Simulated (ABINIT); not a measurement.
## Quasiparticle gap of Ag3SI (R3) in ABINIT

Wanted: ground state, empty states, screening and self-energy for Ag3SI (R3).

Calculated with ABINIT 10.8.3; LDA and many-body steps on it, plane waves.

### 1. Set-up

The structure is trigonal, space group R3 (No. 146). The conventional cell has a = 6.883 Å, b = 6.883 Å, c = 8.430 Å, α = 90.00°, β = 90.00°, γ = 120.00°. Nearest to Ag lie 2 S at 2.52 to 2.54 Å and 4 Ag at 3.01 to 3.11 Å and 2 I at 3.02 to 3.16 Å. Nearest to S lie 6 Ag at 2.52 to 2.54 Å. Nearest to I lie 6 Ag at 3.02 to 3.16 Å. Farther neighbours and most contacts between anions are not listed.

The cell and positions come from the Crystallography Open Database and are kept as given unless a step says otherwise. Spin-orbit coupling is left out unless a step names it.

### 2. Ground state

This step: ABINIT 10.8.3; DFT, LDA, plane waves, norm-conserving pseudopotentials.

The ground-state density comes first.

The input, run.abi:

```
acell 3*1.0 Angstrom
rprim 
  3.441686693909 1.987058739195 2.810125418200
  -3.441686693909 1.987058739195 2.810125418200
  0.000000000000 -3.974117478390 2.810125418200
ntypat 3
znucl 47 16 53
natom 5
typat 1 1 1 2 3
xred 
  0.530000000000 0.889500000000 0.017500000000
  0.017500000000 0.530000000000 0.889500000000
  0.889500000000 0.017500000000 0.530000000000
  0.031900000000 0.031900000000 0.031900000000
  0.500000000000 0.500000000000 0.500000000000
pp_dirpath "pseudos"
pseudos "Ag.upf, S.upf, I.upf"
ecut 39
ngkpt 4 4 4
nshiftk 1
shiftk 0 0 0
kptopt 1
chksymbreak 0
nband 41
occopt 1
tolvrs 1e-08
nstep 60
prtwf 0
optforces 0
optstress 0
indata_prefix "in"
outdata_prefix "out"
tmpdata_prefix "tmp"
```

On the command line:

```sh
OMP_NUM_THREADS=1 mpirun -n 4 abinit run.abi > log
```

Numbers of over 12 decimals in the logs are rounded to 6 here.

What it wrote:

```text
.Version 10.8.3 of ABINIT. v10.8.2 released Aug 2026.

 Symmetries : space group R3 (#146); Bravais hR (rhombohedral)
================================================================================
 Values of the parameters that define the memory need of the present run
     intxc =       0    ionmov =       0      iscf =       7    lmnmax =       6
     lnmax =       6     mgfft =      54  mpssoang =       3    mqgrid =    3001
     natom =       5  nloc_mem =       1    nspden =       1   nspinor =       1
    nsppol =       1      nsym =       3    n1xccc =    2501    ntypat =       3
    occopt =       1   xclevel =       1
-    mband =          41        mffmem =           1         mkmem =           4
       mpw =        9070          nfft =      157464          nkpt =          14
================================================================================
  Rough estimation (10% accuracy) of disk space for files :
================================================================================

--------------------------------------------------------------------------------
------------- Echo of variables that govern the present computation ------------
--------------------------------------------------------------------------------
 -outvars: echo values of preprocessed input variables --------
            acell      1.8897261259E+00  1.8897261259E+00  1.8897261259E+00 Bohr

      chksymbreak           0
             ecut      3.90000000E+01 Hartree
-          fftalg         312

              ixc       -1012
              kpt      0.00000000E+00  0.00000000E+00  0.00000000E+00
                       2.50000000E-01  0.00000000E+00  0.00000000E+00
                       5.00000000E-01  0.00000000E+00  0.00000000E+00
                       2.50000000E-01  2.50000000E-01  0.00000000E+00
                       5.00000000E-01  2.50000000E-01  0.00000000E+00
                      -2.50000000E-01  2.50000000E-01  0.00000000E+00
                       2.50000000E-01  5.00000000E-01  0.00000000E+00
                       5.00000000E-01  5.00000000E-01  0.00000000E+00
                       2.50000000E-01  2.50000000E-01  2.50000000E-01
                       5.00000000E-01  2.50000000E-01  2.50000000E-01
                      -2.50000000E-01  2.50000000E-01  2.50000000E-01
[...]
kptrlatt        4    0    0      0    4    0      0    0    4
          kptrlen      3.67913047E+01
P           mkmem           4
            natom           5
            nband          41
            ngfft          54      54      54
             nkpt          14
            nstep          60
             nsym           3
           ntypat           3
              occ      2.000000  2.000000  2.000000  2.000000  2.000000  2.000000
                       2.000000  2.000000  2.000000  2.000000  2.000000  2.000000
                       2.000000  2.000000  2.000000  2.000000  2.000000  2.000000
                       2.000000  2.000000  2.000000  2.000000  2.000000  2.000000
                       2.000000  2.000000  2.000000  2.000000  2.000000  2.000000
                       2.000000  2.000000  2.000000  2.000000  2.000000  0.000000
                       0.000000  0.000000  0.000000  0.000000  0.000000
        optforces           0
        optstress           0
            prtwf           0
            rprim      3.4416866939E+00  1.9870587392E+00  2.8101254182E+00
[...]
spgroup         146

           tolvrs      1.00000000E-08

             xred      5.3000000000E-01  8.8950000000E-01  1.7500000000E-02
[...]
znucl       47.00000   16.00000   53.00000

================================================================================

 chkinp: Checking input parameters for consistency.

================================================================================
== DATASET  1 ==================================================================
-   mpi_nproc: 4, omp_nthreads: 1 (-1 if OMP is not activated)

--- !DatasetInfo
iteration_state: {dtset: 1, }
dimensions: {natom: 5, nkpt: 14, mband: 41, nsppol: 1, nspinor: 1, nspden: 1, mpw: 9070, }
cutoff_energies: {ecut:  39.0, pawecutdg:  -1.0, }
electrons: {nelect:   7.00000000E+01, charge:   0.00000000E+00, occopt:   1.00000000E+00, tsmear:   1.00000000E-02, }

 Real(R)+Recip(G) space primitive vectors, cartesian coordinates (Bohr,Bohr^-1):
 R(1)=  6.5038453  3.7549968  5.3103674  G(1)=  0.0768776  0.0443853  0.0627703
 R(2)= -6.5038453  3.7549968  5.3103674  G(2)= -0.0768776  0.0443853  0.0627703
 R(3)=  0.0000000 -7.5099936  5.3103674  G(3)=  0.0000000 -0.0887706  0.0627703
 Unit cell volume ucvol=  7.7813615E+02 bohr^3
 Angles (23,13,12)=  9.00000000E+01  9.00000000E+01  9.00000000E+01 degrees

 getcut: wavevector=  0.0000  0.0000  0.0000  ngfft=  54  54  54
         ecut(hartree)=     39.000   => boxcut(ratio)=   2.08839

--- Pseudopotential description ------------------------------------------------
- Ag Generated using ONCVPSP code by D. R. Hamann
- 47.00000  19.00000  180309                  znucl, zion, pspdat
12 -1012 2 -1 1484                            pspcod,pspxc,lmax,lloc,mmax
     nproj     2     2     2
  pspatm : epsatm=   27.75151743
         --- l  ekb(1:nproj) -->
[...]
pspatm: atomic psp has been read  and splines computed

- S Generated using ONCVPSP code by D. R. Hamann
- 16.00000   6.00000  180309                  znucl, zion, pspdat
12 -1012 2 -1 1132                            pspcod,pspxc,lmax,lloc,mmax
     nproj     2     2     2
  pspatm : epsatm=    8.64647033
         --- l  ekb(1:nproj) -->
[...]
pspatm: atomic psp has been read  and splines computed

- I Generated using ONCVPSP code by D. R. Hamann
- 53.00000   7.00000  180309                  znucl, zion, pspdat
12 -1012 2 -1 1182                            pspcod,pspxc,lmax,lloc,mmax
     nproj     2     2     2
  pspatm : epsatm=   17.18700033
         --- l  ekb(1:nproj) -->
[...]
pspatm: atomic psp has been read  and splines computed

   7.63616161E+03                                ecore*ucvol(ha*bohr**3)
--------------------------------------------------------------------------------

_setup2: Arith. and geom. avg. npw (full set) are    9056.047    9056.032

================================================================================

--- !BeginCycle
iteration_state: {dtset: 1, }
solver: {iscf: 7, nstep: 60, nline: 4, wfoptalg: 0, }
tolerances: {tolvrs: 1.00E-08, }

     iter   Etot(hartree)      deltaE(h)  residm     vres2
 ETOT  1  -486.41787777255    -4.864E+02 1.736E-01 4.845E+03
 ETOT  2  -487.41702807203    -9.992E-01 2.725E-02 8.657E+03
 ETOT  3  -488.89180325672    -1.475E+00 1.200E-02 9.753E+02
 ETOT  4  -488.97686187201    -8.506E-02 4.041E-03 3.804E+02
 ETOT  5  -489.02552446528    -4.866E-02 1.009E-03 6.216E+01
 ETOT  6  -489.03446025410    -8.936E-03 7.165E-04 3.307E-01
 ETOT  7  -489.03415752973     3.027E-04 2.786E-04 2.488E+00
 ETOT  8  -489.03455148276    -3.940E-04 1.976E-04 1.371E-03
 ETOT  9  -489.03455186437    -3.816E-07 6.884E-05 1.132E-03
 ETOT 10  -489.03455201678    -1.524E-07 5.593E-05 1.177E-05
 ETOT 11  -489.03455201829    -1.512E-09 1.800E-05 1.950E-07
 ETOT 12  -489.03455201832    -2.586E-11 1.554E-05 3.013E-09

 At SCF step   12       vres2   =  3.01E-09 < tolvrs=  1.00E-08 =>converged.

--- !ResultsGS
iteration_state: {dtset: 1, }
comment   : Summary of ground state results
lattice_vectors:
- [  6.5038453,   3.7549968,   5.3103674, ]
- [ -6.5038453,   3.7549968,   5.3103674, ]
- [  0.0000000,  -7.5099936,   5.3103674, ]
lattice_lengths: [   9.19783,    9.19783,    9.19783, ]
lattice_angles: [ 90.000,  90.000,  90.000, ] # degrees, (23, 13, 12)
lattice_volume:   7.7813615E+02
convergence: {deltae: -2.586E-11, res2:  3.013E-09, residm:  1.554E-05, diffor:  0.000E+00, }
etotal    :  -4.89034552E+02
entropy   :   0.00000000E+00
fermie    :   1.99526648E-01
cartesian_stress_tensor: null
pressure_GPa: null
xred      :
- [  5.3000E-01,   8.8950E-01,   1.7500E-02, Ag]
- [  1.7500E-02,   5.3000E-01,   8.8950E-01, Ag]
- [  8.8950E-01,   1.7500E-02,   5.3000E-01, Ag]
- [  3.1900E-02,   3.1900E-02,   3.1900E-02,  S]
- [  5.0000E-01,   5.0000E-01,   5.0000E-01,  I]
cartesian_forces: null
force_length_stats: {min: null, max: null, mean: null, }

 Integrated electronic density in atomic spheres:
 ------------------------------------------------
 Atom  Sphere_radius  Integrated_density
[...]
================================================================================

 ----iterations are completed or convergence reached----

 Mean square residual over all n,k,spin=   65.825E-09; max=  15.543E-06
 reduced coordinates (array xred) for    5 atoms
       0.530000000000      0.889500000000      0.017500000000
       0.017500000000      0.530000000000      0.889500000000
       0.889500000000      0.017500000000      0.530000000000
       0.031900000000      0.031900000000      0.031900000000
       0.500000000000      0.500000000000      0.500000000000
 rms dE/dt=  0.0000E+00; max dE/dt=  0.0000E+00; dE/dt below (all hartree)
    1       0.000000000000      0.000000000000      0.000000000000
    2       0.000000000000      0.000000000000      0.000000000000
    3       0.000000000000      0.000000000000      0.000000000000
    4       0.000000000000      0.000000000000      0.000000000000
    5       0.000000000000      0.000000000000      0.000000000000

 cartesian coordinates (angstrom) at end:
    1     -1.237286     2.751083     4.038150
    2     -1.763864    -2.447063     4.038150
    3      3.001151    -0.304020     4.038150
    4     -0.000000    -0.000000     0.268929
    5      0.000000     0.000000     4.215188
 length scales=  1.889726125908  1.889726125908  1.889726125908 bohr
              =  1.000000000000  1.000000000000  1.000000000000 angstroms
 prteigrs : about to open file out_EIG
 Fermi (or HOMO) energy (hartree) =   0.19953   Average Vxc (hartree)=  -0.39746
 Eigenvalues (hartree) for nkpt=  14  k points:
 kpt#   1, nband= 41, wtk=  0.01563, kpt=  0.0000  0.0000  0.0000 (reduced coord)
  -3.12999   -3.12984   -3.12984   -1.79278   -1.79240   -1.79240   -1.79096   -1.79096
  -1.79081   -1.79058   -1.79058   -1.79039   -0.27865   -0.25106    0.03343    0.03343
   0.03512    0.05182    0.05428    0.05428    0.06468    0.06468    0.06700    0.08247
   0.08247    0.08856    0.09768    0.09768    0.10143    0.11372    0.11372    0.12004
   0.18021    0.18525    0.18525    0.21864    0.27991    0.27991    0.46469    0.47318
   0.47320
 prteigrs : prtvol=0 or 1, do not print more k-points.

--- !EnergyTerms
iteration_state     : {dtset: 1, }
comment             : Components of total free energy in Hartree
kinetic             :  1.66085410653426E+02
hartree             :  1.60378153482905E+02
xc                  : -7.62041658945872E+01
Ewald energy        : -2.78155087648508E+02
psp_core            :  9.81340035584895E+00
local_psp           : -4.67416284138488E+02
non_local_psp       : -3.53597882891235E+00
total_energy        : -4.89034552018316E+02
total_energy_eV     : -1.33073080826007E+04
band_energy         : -4.84169989845272E+01

== END DATASET(S) ==============================================================
================================================================================

 -outvars: echo values of variables after computation  --------
           etotal     -4.8903455202E+02
            nband          41
             nkpt          14
          spgroup         146
 [... the other variables as echoed above ...]

 Calculation completed.
```

The job ended after 70 s (4 MPI ranks of Arm Neoverse V2, shared host; peak memory 0.46 GiB; 4.7 min of CPU time).

Numbers from this step:

- total energy: -13307.3081 eV
- gap: 0.5200 eV
- k of the valence top: 0.5, 0.5, 0
- k of the conduction bottom: 0, 0, 0
- least direct gap: 0.9086 eV

The gap is indirect, with the least direct gap 0.39 eV higher.

(Part 1 of 3 ends here.)

[Paths, hosts, dates, memory and timing lines, banners, echoed tables and standing remarks are left out of the program output.]

[Logs are printed without paths, hosts, clocks, repeated set-up lines and the standing remarks that a program may print on its own settings, such as how far it seeks lower states.]

[Runs of the session that timed out or met a known fault of the program may be left out.]

[Hosts, paths, dates, database ids (printed as entryN), source tags and the programs' standing remarks are cut or masked in the printed files.]

[G0W0 gaps are taken among the corrected bands and points alone; a level outside them can change the order at an edge.]

[Where the unnamed code stands beside ABINIT at settings called matched, ABINIT's density can come from a denser mesh and the files from another edition; pairs whose starting gaps differed by over 0.03 eV were left out, so agreement reads better than it is.]
